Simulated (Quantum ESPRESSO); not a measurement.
# CaO (Lime): phonons by linear response

How does CaO (Lime) vibrate, and is this structure a minimum?

Calculated with Quantum ESPRESSO 7.5; DFT LDA, scalar-relativistic, plane waves, PseudoDojo norm-conserving pseudopotentials.

This is a report of a sequence of runs, with most program output left out.

### 1. The starting structure

Symmetry: Fm-3m, No. 225, cubic system. The conventional cell has a = 4.813 Å, b = 4.813 Å, c = 4.813 Å, α = 90.00°, β = 90.00°, γ = 90.00°. Nearest to Ca lie 6 O at 2.41 Å. Nearest to O lie 6 Ca at 2.41 Å. Farther neighbours and most contacts between anions are not listed.

### 2. A first look

A cheap run with smearing and empty bands tells whether the crystal has a gap, which decides between fixed occupations and smearing later on.

probe.in

```
 &control
    calculation='scf',
    prefix='x',
    outdir='./tmp',
    pseudo_dir='./pseudo',
    tprnfor=.true.,
    tstress=.true.,
    verbosity='high',
 /
 &system
    ibrav=2,
    celldm(1)=9.09525184,
    nat=2,
    ntyp=2,
    ecutwfc=84.0,
    occupations='smearing',
    smearing='gaussian',
    degauss=0.01,
 /
 &electrons
    conv_thr=1.0d-07,
    mixing_beta=0.7,
    electron_maxstep=100,
 /
ATOMIC_SPECIES
 Ca     40.0780  Ca.upf
 O      15.9990  O.upf
ATOMIC_POSITIONS crystal
 Ca     0.000000000   0.000000000   0.000000000
 O      0.500000000   0.500000000   0.500000000
K_POINTS automatic
 6 6 6 0 0 0
```

Started as:

```console
> OMP_NUM_THREADS=1 mpirun -n 4 pw.x -nk 4 -in probe.in > probe.out
```

Wall time 2.9 s (4 MPI ranks of Arm Neoverse V1, shared host); 11 s of CPU time.

Numbers from this step:

```yaml
volume_per_atom: 13.94 Å³
pressure: -7.619 GPa
gap_on_the_k_mesh: 3.494 eV
```

A gap of 3.5 eV opens on this mesh, so the crystal is taken as an insulator; the start stands at -7.6 GPa.

### 3. Relaxing the cell and atoms

The relaxation runs at a cutoff a fifth above that of the response, since stress converges more slowly with the basis than frequencies do. Forces and stress are brought to rest with tight thresholds.

relax.in

```
 &control
    calculation='vc-relax',
    prefix='x',
    outdir='./tmp',
    pseudo_dir='./pseudo',
    tprnfor=.true.,
    tstress=.true.,
    forc_conv_thr=2.0d-05,
    etot_conv_thr=1.0d-07,
    nstep=40,
 /
 &system
    ibrav=2,
    celldm(1)=9.09525184,
    nat=2,
    ntyp=2,
    ecutwfc=101,
    occupations='fixed',
    nbnd=10,
 /
 &electrons
    conv_thr=1.0d-11,
    mixing_beta=0.7,
    electron_maxstep=100,
 /
 &ions
 /
 &cell
    press_conv_thr=0.2,
 /
ATOMIC_SPECIES
 Ca     40.0780  Ca.upf
 O      15.9990  O.upf
ATOMIC_POSITIONS crystal
 Ca     0.000000000   0.000000000   0.000000000
 O      0.500000000   0.500000000   0.500000000
K_POINTS automatic
 8 8 8 0 0 0
```

Started as:

```console
> OMP_NUM_THREADS=1 mpirun -n 4 pw.x -nk 4 -in relax.in > relax.out
```

Wall time 49 s (4 MPI ranks); 3.2 min of CPU time.

The steps of the relaxation:

```tsv
step	energy less that of the first step (eV)	largest force (eV/Å)	pressure (GPa)	volume (Å³)
1	0.0000	0.0000	-7.62	27.87
2	-0.0378	0.0000	-3.57	26.80
3	-0.0466	0.0000	0.49	25.93
4	-0.0468	0.0000	-0.03	26.03
5	-0.0468	0.0000	0.00	26.02
6	-0.0468	0.0000	0.00	26.02
```

```tsv
conventional cell, symmetrised	before	after	change
a (Å)	4.813	4.704	-2.3 %
b (Å)	4.813	4.704	-2.3 %
c (Å)	4.813	4.704	-2.3 %
volume (Å³/atom)	13.94	13.01	-6.6 %
```

Final coordinates:

```
CELL_PARAMETERS angstrom
-2.35206 0.00000 2.35206
0.00000 2.35206 2.35206
-2.35206 2.35206 0.00000
ATOMIC_POSITIONS crystal
Ca 0.00000 0.00000 0.00000
O 0.50000 0.50000 0.50000
```

The last row of the table of steps is pw.x's closing run on a basis chosen anew for the final cell, so its energy can jump.

Numbers from this step:

| Quantity | Value |
| --- | --- |
| volume per atom | 13.01 Å³ |
| pressure | -0.001 GPa |
| gap on the k-mesh | 3.454 eV |

The volume changes by -6.6 % from the cell with which this run began.

### 4. Self-consistent run for the response

The response is built on this ground state, so it is converged far tighter than an energy would need. With a gap, occupations are fixed, which also allows the response to an electric field.

scf.in

```
 &control
    calculation='scf',
    prefix='x',
    outdir='./tmp',
    pseudo_dir='./pseudo',
    tprnfor=.true.,
    tstress=.true.,
 /
 &system
    ibrav=2,
    celldm(1)=8.88950587,
    nat=2,
    ntyp=2,
    ecutwfc=84.0,
    occupations='fixed',
    nbnd=10,
 /
 &electrons
    conv_thr=1.0d-12,
    mixing_beta=0.7,
    electron_maxstep=100,
 /
ATOMIC_SPECIES
 Ca     40.0780  Ca.upf
 O      15.9990  O.upf
ATOMIC_POSITIONS crystal
 Ca     0.000000000   0.000000000   0.000000000
 O      0.500000000   0.500000000   0.500000000
K_POINTS automatic
 8 8 8 0 0 0
```

Started as:

```console
> OMP_NUM_THREADS=1 mpirun -n 4 pw.x -nk 4 -in scf.in > scf.out
```

Elapsed: 6.7 s, on 4 MPI ranks; 27 s of CPU time.

Read from the output:

| Quantity | Value |
| --- | --- |
| pressure | -0.02800 GPa |

The cell stands at -0.028 GPa, close enough for phonons.

### 5. Linear response on the mesh

Linear response treats each wavevector in the unit cell, with no supercell; the 4×4×4 mesh fixes the range of the force constants to be had.

ph.in

```
phonons
 &inputph
    prefix='x',
    outdir='./tmp',
    fildyn='x.dyn',
    tr2_ph=1.0d-18,
    epsil=.true.,
    ldisp=.true.,
    nq1=4,
    nq2=4,
    nq3=4,
 /
```

Started as:

```console
> OMP_NUM_THREADS=1 mpirun -n 4 ph.x -nk 4 -in ph.in > ph.out
```

Elapsed: 33 min, on 4 MPI ranks; 2.2 h of CPU time.

This step gave:

```yaml
miss_of_the_charge_sum_rule: 1.00e-4 e
largest_acoustic_frequency_at_the_zone_centre_before_the_sum_rule: 1.54 cm⁻¹
highest_optical_zone_centre_mode_no_lo_to_term: 290.9 cm⁻¹
lowest_optical_zone_centre_mode: 290.9 cm⁻¹
mean_high_frequency_dielectric_constant: 3.869
largest_born_charge_in_size_third_of_the_trace: 2.379 e
lowest_mode_on_the_q_mesh_acoustic_ones_at_the_zone_centre_apart: 137.0 cm⁻¹
```

Frequencies (cm⁻¹) at each irreducible wavevector; negative means imaginary. Frequencies by wavevector:

```tsv
q (fractions)	star	mode 1	mode 2	mode 3	mode 4	mode 5	mode 6
0 0 0	1	1.54	1.54	1.54	290.9	290.9	290.9
0 0 0.25	8	137	137	238.5	309.2	309.2	546.4
0 0 -0.5	4	189.7	189.7	324.7	324.7	383.9	487.4
0 0.25 0.25	6	147	147	248.1	307.3	307.3	499.1
0 0.25 -0.5	24	200.1	236.6	318.4	320.4	342.4	439.7
0 0.25 -0.25	12	187.2	226.6	307.7	323.8	332.5	479.6
0 -0.5 -0.5	3	205.3	205.3	312	314.6	314.6	393.5
0.25 -0.5 -0.25	6	251.3	276.1	276.1	353.2	353.2	373.2
```

Born charge (rows field, columns displacement), before the sum rule (e), principal values of the symmetric part by kind of site:

```tsv
atom	atoms with these values	low	middle	high	mean
Ca1	1	2.38	2.38	2.38	2.38
O2	1	-2.38	-2.38	-2.38	-2.38
```

In full for O2:

```
-2.38  0.00  0.00
 0.00 -2.38  0.00
 0.00  0.00 -2.38
```

High-frequency dielectric tensor:

```
3.87 0.00 0.00
0.00 3.87 0.00
0.00 0.00 3.87
```

The acoustic modes at Γ come out as far as 1.5 cm⁻¹ from zero, where they should vanish, a small numerical error; the Born charges miss their sum rule by 1.0e-4 e, which is good.

### 6. Force constants in real space

The dynamical matrices of the mesh are Fourier-transformed to force constants in real space, after the long-range dipole part is taken out.

q2r.in

```
 &input
    fildyn='x.dyn',
    zasr='simple',
    flfrc='x.fc',
 /
```

Started as:

```console
> q2r.x < q2r.in > q2r.out
```

The job ended after 0.48 s (1 thread).

### 7. Dispersion

From the force constants any wavevector is cheap; points of the mesh come back as solved, but for the sum rule and, in polar crystals, the LO-TO term at Γ; the rest is interpolation.

matdyn.in

```
 &input
    asr='simple',
    flfrc='x.fc',
    flfrq='x.freq',
    flvec='x.modes',
    q_in_band_form=.true.,
    q_in_cryst_coord=.true.,
 /
8
  0.0000000   0.0000000   0.0000000  12  ! GAMMA
 -0.0000000   0.5000000   0.5000000  12  ! X
 -0.0000000   0.6250000   0.3750000   1  ! U
 -0.3750000   0.3750000  -0.0000000  12  ! K
  0.0000000   0.0000000   0.0000000  12  ! GAMMA
 -0.0000000   0.5000000  -0.0000000  12  ! L
 -0.2500000   0.5000000   0.2500000  12  ! W
 -0.0000000   0.5000000   0.5000000   1  ! X
```

Started as:

```console
> matdyn.x -in matdyn.in > matdyn.out
```

It took 0.49 s on 1 thread.

Numbers from this step:

* lowest frequency on the path: 0 cm⁻¹

Matdyn.x, sum rule simple. Phonon branches along the path, in cm⁻¹:

```tsv
point	branch 1	branch 2	branch 3	branch 4	branch 5	branch 6
Γ	0	0	0	291	291	571
halfway	147	147	248	307	307	499
X	205	205	312	315	315	394
halfway	208	231	308	315	339	388
U	211	282	294	319	371	388
jump to K	211	282	294	319	371	388
halfway	159	176	263	314	320	520
Γ	0	0	0	291	291	571
halfway	137	137	238	309	309	546
L	190	190	325	325	384	487
halfway	206	236	326	337	346	448
W	251	276	276	353	353	373
halfway	230	232	304	327	346	382
X	205	205	312	315	315	394
```

All branches are real along the path.

### 8. Density of states

Sums over the zone need many more wavevectors than were solved, so the interpolation is sampled on a dense mesh.

matdyn.in

```
 &input
    asr='simple',
    flfrc='x.fc',
    dos=.true.,
    fldos='x.dos',
    nk1=17,
    nk2=17,
    nk3=17,
    deltaE=1.0,
 /
```

Started as:

```console
> matdyn.x -in matdyn.in > matdyn.out
```

Run time: 7 s. Hardware: 1 thread.

This step gave:

```yaml
share_of_modes_beyond_3i_cm_minus1_on_the_dense_interpolated_mesh: 0
zero_point_energy_per_atom: 56.03 meV
heat_capacity_at_300_k: 20.82 J/(mol atoms K)
vibrational_entropy_at_300_k: 19.41 J/(mol atoms K)
```

The phonon density of states has structure finer than the step of the table below, so its rows give means over 20 cm⁻¹, whole bins alone (the curve runs from 0 to 570 cm⁻¹). Peaks (cm⁻¹: height): total 210.0: 0.0307, 324.0: 0.108; Ca 210.0: 0.0286, 306.0: 0.0306; O 324.0: 0.0943.

Tetrahedra. The phonon density of states by wavenumber; means over each step; values in 1/cm⁻¹/cell:

```tsv
wavenumber (cm⁻¹)	total	Ca	O
20	2.4e-5	1.8e-5	6.7e-6
40	2.0e-4	1.4e-4	5.4e-5
60	5.5e-4	4.1e-4	1.5e-4
80	0.00109	8.2e-4	2.8e-4
100	0.00197	0.00151	4.6e-4
120	0.00328	0.00260	6.9e-4
140	0.00530	0.00435	9.5e-4
160	0.00865	0.00741	0.00124
180	0.0158	0.0143	0.00150
200	0.0276	0.0258	0.00177
220	0.0201	0.0188	0.00133
240	0.0123	0.0115	8.4e-4
260	0.0100	0.00926	7.4e-4
280	0.00571	0.00484	8.8e-4
300	0.0286	0.0180	0.0106
320	0.0699	0.0153	0.0546
340	0.0286	0.00545	0.0232
360	0.00965	0.00298	0.00668
380	0.00295	6.3e-4	0.00232
400	0.00601	2.5e-4	0.00575
420	0.00600	3.1e-4	0.00569
440	0.00652	4.4e-4	0.00608
460	0.00699	6.4e-4	0.00636
480	0.00725	8.7e-4	0.00639
500	0.00553	9.9e-4	0.00454
520	0.00423	9.6e-4	0.00327
540	0.00324	8.3e-4	0.00241
560	0.00186	5.1e-4	0.00135
```

Harmonic thermodynamic functions per atom, summed over the density of states scaled to three modes an atom; melting is ignored. Thermodynamic functions:

```tsv
T (K)	F_vib (meV/atom)	S (J/mol-atom/K)	C_V (J/mol-atom/K)
0	56.03	0	0
50	55.99	0.374	1.336
100	55.2	3.071	7.552
200	47.62	11.67	17.03
300	31.38	19.41	20.82
400	7.91	25.65	22.47
500	-21.41	30.77	23.31
600	-55.58	35.06	23.79
700	-93.88	38.76	24.09
800	-135.8	41.98	24.29
900	-180.8	44.85	24.42
1000	-228.6	47.43	24.52
```

At 300 K the heat capacity has reached 83 % of the Dulong-Petit value.

### 9. Zone-centre analysis

A rigid shift of the crystal must cost nothing, but grids and finite bases break this; the acoustic sum rule is imposed before the matrix is diagonalised again. With Born charges the intensities follow, and the static dielectric tensor.

dynmat.in

```
 &input
    fildyn='x.dyn1',
    asr='simple',
    fileig='dynmat.eig',
    lperm=.true.,
 /
```

Started as:

```console
> dynmat.x -in dynmat.in > dynmat.out
```

The job ended after 0.46 s (1 thread).

Read from the output:

- mean static dielectric constant: 14.92

Unit eigenvectors of the mass-weighted matrix after the sum rule; no LO-TO term. Modes at Γ, with each element's share of the kinetic energy:

```tsv
mode	frequency (cm⁻¹)	symmetry	Ca %	O %
1	0.0	acoustic	71	29
2	0.0	acoustic	71	29
3	0.0	acoustic	71	29
4	290.9	T1u	29	71
5	290.9	T1u	29	71
6	290.9	T1u	29	71
```

Displacements in mode 5 (290.9 cm⁻¹), the largest set to 1:
```
Ca1  0.00  0.00 -0.40
O2   0.00  0.00  1.00
```

Degenerate modes summed, no LO-TO term. Lines of the infrared spectrum (strongest = 100):

```tsv
position (cm⁻¹)	lines merged	label	IR intensity, relative
291	3	T1u	100
```

Static dielectric tensor (ions relaxed, fixed cell):

```
14.92  0.00  0.00
 0.00 14.92  0.00
 0.00  0.00 14.92
```

The rule moves no optical mode by more than 0.1 cm⁻¹.

### 10. Sum rules set otherwise: a sum rule for molecules or wires on a crystal

This rule also removes rotations, which suits molecules and not a crystal; it is tried to see the harm.

dynmat.in

```
 &input
    fildyn='x.dyn1',
    asr='zero-dim',
    fileig='dynmat.eig',
    lperm=.true.,
 /
```

Started as:

```console
> dynmat.x -in dynmat.in > dynmat.out
```

The job ended after 0.46 s (1 thread).

The program raised no error, yet the settings are not those of a careful run.

The fault: a sum rule for molecules or wires on a crystal; 2 optical modes are projected out to zero frequency, as if they were rotations, and the static dielectric tensor is spoilt.

For a crystal the rule has to be 'simple' or 'crystal'.

Zone-centre frequencies as printed; negative means imaginary. Modes:

```tsv
mode	frequency (cm⁻¹)
1	0
2	0
3	0
4	0
5	0
6	290.9
```

### 11. Modes along a direction of q (1 0 0)

A longitudinal polar mode sets up a macroscopic field that stiffens it; the term hangs on the direction from which q goes to zero.

dynmat.in

```
 &input
    fildyn='x.dyn1',
    asr='simple',
    fileig='dynmat.eig',
    q(1)=1.0,
    q(2)=0.0,
    q(3)=0.0,
 /
```

Started as:

```console
> dynmat.x -in dynmat.in > dynmat.out
```

It took 0.46 s on 1 thread.

Read from the output:

| Item | Value |
| --- | --- |
| highest mode moved by the LO-TO term | 571.3 cm⁻¹ |

Zone-centre frequencies as printed; negative means imaginary. Modes:

```tsv
mode	frequency (cm⁻¹)
1	0
2	0
3	0
4	290.9
5	290.9
6	571.3
```

The field moves one mode, from 291 to 571 cm⁻¹; the others stay.

### 12. The dispersion under another sum rule (asr no)

The sum rule corrects the force constants themselves, so it can shift branches at any wavevector, low ones most.

matdyn.in

```
 &input
    asr='no',
    flfrc='x.fc',
    flfrq='x.freq',
    flvec='x.modes',
    q_in_band_form=.true.,
    q_in_cryst_coord=.true.,
 /
8
  0.0000000   0.0000000   0.0000000   8  ! GAMMA
 -0.0000000   0.5000000   0.5000000   8  ! X
 -0.0000000   0.6250000   0.3750000   1  ! U
 -0.3750000   0.3750000  -0.0000000   8  ! K
  0.0000000   0.0000000   0.0000000   8  ! GAMMA
 -0.0000000   0.5000000  -0.0000000   8  ! L
 -0.2500000   0.5000000   0.2500000   8  ! W
 -0.0000000   0.5000000   0.5000000   1  ! X
```

Started as:

```console
> matdyn.x -in matdyn.in > matdyn.out
```

Run time: 0.48 s. Hardware: 1 thread.

Numbers from this step:

| Item | Value |
| --- | --- |
| lowest frequency on the path | 1.538 cm⁻¹ |

At the labelled points the branches move by no more than 1.6 cm⁻¹.

### 13. Results

```json
{
 "space group after relaxation": "Fm-3m",
 "volume per atom": "13.0 Å³",
 "gap on the k-mesh": "3.45 eV",
 "highest optical zone-centre mode (no LO-TO term)": "290.9 cm⁻¹",
 "highest mode moved by the LO-TO term": "571.3 cm⁻¹",
 "mean high-frequency dielectric constant": "3.87",
 "largest Born charge in size (third of the trace)": "2.38 e",
 "mean static dielectric constant": "14.9",
 "q mesh": "4×4×4",
 "lowest mode on the q mesh (acoustic ones at the zone centre apart)": "137.0 cm⁻¹",
 "zero-point energy per atom": "56.0 meV",
 "heat capacity at 300 K": "20.8 J/(mol atoms K)",
 "vibrational entropy at 300 K": "19.4 J/(mol atoms K)",
 "imaginary modes on the q mesh": "none"
}
```

**Reading.** CaO (Lime) is dynamically stable on the 4×4×4 mesh; its spectrum reaches 571 cm⁻¹. At the LDA level the optical modes of CaO (Lime) at the zone centre (no LO-TO term) lie at 291 cm⁻¹. Along the directions run, the highest mode that the macroscopic field moves lies at 571 cm⁻¹. Lattice motion raises the mean dielectric constant from 3.869 to 14.92. The Born charge of Ca is 2.379 e against a formal charge of +2, somewhat above it. The Lyddane-Sachs-Teller relation holds: (ωLO/ωTO)² is 3.86 and ε₀/ε∞ is 3.86. These are harmonic frequencies at zero temperature: anharmonic shifts and linewidths and thermal expansion are left out.

[Host names and launcher messages were left out of these logs when they were recorded.]

[Logs are printed without paths, hosts, clocks, repeated set-up lines and the standing remarks that a program may print on its own settings, such as how far it seeks lower states.]

[Hosts, paths, dates, database ids (printed as entryN), source tags and the programs' standing remarks are cut or masked in the printed files.]
